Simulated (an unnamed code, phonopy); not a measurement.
# RbCl: gap against volume, fitted and tested on a withheld row

System: RbCl, 1 Rb and 1 Cl in the cell, space group Pm-3m. From the study “RbCl (Pm-3m): phonons against volume”.

Method: DFT LDA, scalar-relativistic, plane waves, PAW (unnamed code). Settings shared by all rows: cutoff 420 eV.

Results; the value marked ? is withheld:

```
volume (Å³/atom)  gap (eV)
          26.292         ?
          26.699     5.187
          27.106     5.103
          27.512     5.023
          27.919     4.946
          28.461     4.848
```

**Question.** What gap should the row at volume = 26.292 Å³/atom hold? Fit a suitable law to the other rows.

**Law.** While the same band edges bound the gap, it moves smoothly with the deformation; a parabola in u = ln(V/27.512) holds the slope and its change. In symbols, E_g = c0 + c1 u + c2 u², with gap in eV.

**Fit.** Least squares on 5 rows gives c0 = 5.02299, c1 = -5.3212 and c2 = 4.80099.

```
volume (Å³/atom)          u  computed     fit  computed − fit
          26.699  -0.029996     5.187  5.1869          0.0001
          27.106  -0.014867     5.103  5.1032         -0.0002
          27.512          0     5.023  5.0230          0.0000
          27.919   0.014685     4.946  4.9459          0.0001
          28.461   0.033912     4.848  4.8481         -0.0001
```

The slope at u = 0 is -5.32 eV per unit of ln V, the volume deformation potential of the gap.

**Prediction.** At volume = 26.292 Å³/atom, u = -0.045358, so the law predicts 5.2742 eV. The computed value is 5.274 eV, within one unit of its last digit of the prediction. The row lies beyond the fitted rows, so this is an extrapolation. The miss is of the size of the rounding of the printed values.

Measured cost of this study's runs, whether or not they are used above (unnamed code, LDA, RbCl, 2 atoms, cutoff 420 eV), all on 2 threads of AMD EPYC 9R45 (Zen 5), shared host:

| run | k-mesh | q-mesh | runs | wall time |
| --- | --- | --- | --- | --- |
| SCF | 4×4×4 | – | 1 | 0.31 s |
| cell relaxation | 6×6×6 | – | 2 | 2.2 to 2.5 s each |
| cell relaxation | 8×8×8 | – | 1 | 2.1 s |
| DFPT phonons | 8×8×8 | 4×4×4 | 6 | 1.7 to 2.1 min each |
| SCF | 8×8×8 | – | 5 | 0.74 to 1.2 s each |

[Logs are printed without paths, hosts, clocks, repeated set-up lines and the standing remarks that a program may print on its own settings, such as how far it seeks lower states.]

[Hosts, paths, dates, database ids (printed as entryN), source tags and the programs' standing remarks are cut or masked in the printed files.]

[A step with changed settings may run another functional than the one named; its input shows which.]
